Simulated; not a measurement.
# MoP (P-6m2): heat capacity C_V against temperature, fitted and tested on a withheld row

System: MoP (P-6m2), 1 Mo and 1 P in the cell. Cell as run: a = 3.206, b = 3.206, c = 3.174 Å, angles 90.0, 90.0, 120.0°, 2 atoms. From the study “Lattice dynamics of MoP (P-6m2)”.

Method: DFT PBEsol, scalar-relativistic, plane waves, PAW. Settings shared by all rows: cutoff 420 eV, 15×15×12 k-mesh, 3×3×4 q-mesh, Methfessel-Paxton occupations, smearing width 0.15 eV. The phonon runs are without spin polarisation, although the cell has an odd electron count. These are harmonic frequencies at zero temperature: anharmonic shifts, linewidths and thermal expansion are left out.

Harmonic thermodynamic functions per atom, from the density of states. Interpolated from a 3×3×4 q mesh.

The table, with one value held back:

```tsv
temperature (K)	heat capacity C_V (J/mol-atom/K)
0	0.00
50	2.02
100	8.36
200	17.36
300	21.00
400	22.58
500	23.39
600	23.85
700	?
800	24.32
900	24.44
1000	24.54
```

**Question.** Fit the rows given and predict the heat capacity C_V at temperature = 700 K.

**Law.** At high temperature the harmonic heat capacity approaches 3R as C_V = 3R (1 − Θ²/20T² + b/T⁴), a parabola in 1/T², with Θ the second-moment Debye temperature. Only rows above 0.85 × 3R are used. In symbols, C_V = c0 + c1 w + c2 w², w = 10⁴/T², with heat capacity C_V in J/mol-atom/K.

**Fit.** Least squares on 6 rows gives c0 = 24.9365, c1 = -40.2901 and c2 = 41.3377.

```tsv
temperature (K)	w	computed	fit	computed − fit
400	0.0625	22.58	22.580	0.000
500	0.04	23.39	23.391	-0.001
600	0.027778	23.85	23.849	0.001
800	0.015625	24.32	24.317	0.003
900	0.012346	24.44	24.445	-0.005
1000	0.01	24.54	24.538	0.002
```

The intercept, 24.94, stands against 3R = 24.94 J/(mol K). From the linear term, Θ = √(−20 × 10⁴ c1 / c0) = 568 K.

**Prediction.** At temperature = 700 K, w = 0.020408, so the law predicts 24.131 J/mol-atom/K. The computed value is 24.13 J/mol-atom/K, within one unit of its last digit of the prediction. The row lies between fitted rows, so this is an interpolation. The miss is of the size of the rounding of the printed values.

Cost of the run (DFPT phonons, PBEsol, MoP, 2 atoms, k-mesh 15×15×12, cutoff 420 eV, q-mesh 3×3×4): 2.8 min of wall time on 4 threads of Intel Xeon Platinum 8488C (Sapphire Rapids), shared host.

[Logs are printed without paths, hosts, clocks, repeated set-up lines and the standing remarks that a program may print on its own settings, such as how far it seeks lower states.]

[Hosts, paths, dates, database ids (printed as entryN), source tags and the programs' standing remarks are cut or masked in the printed files.]
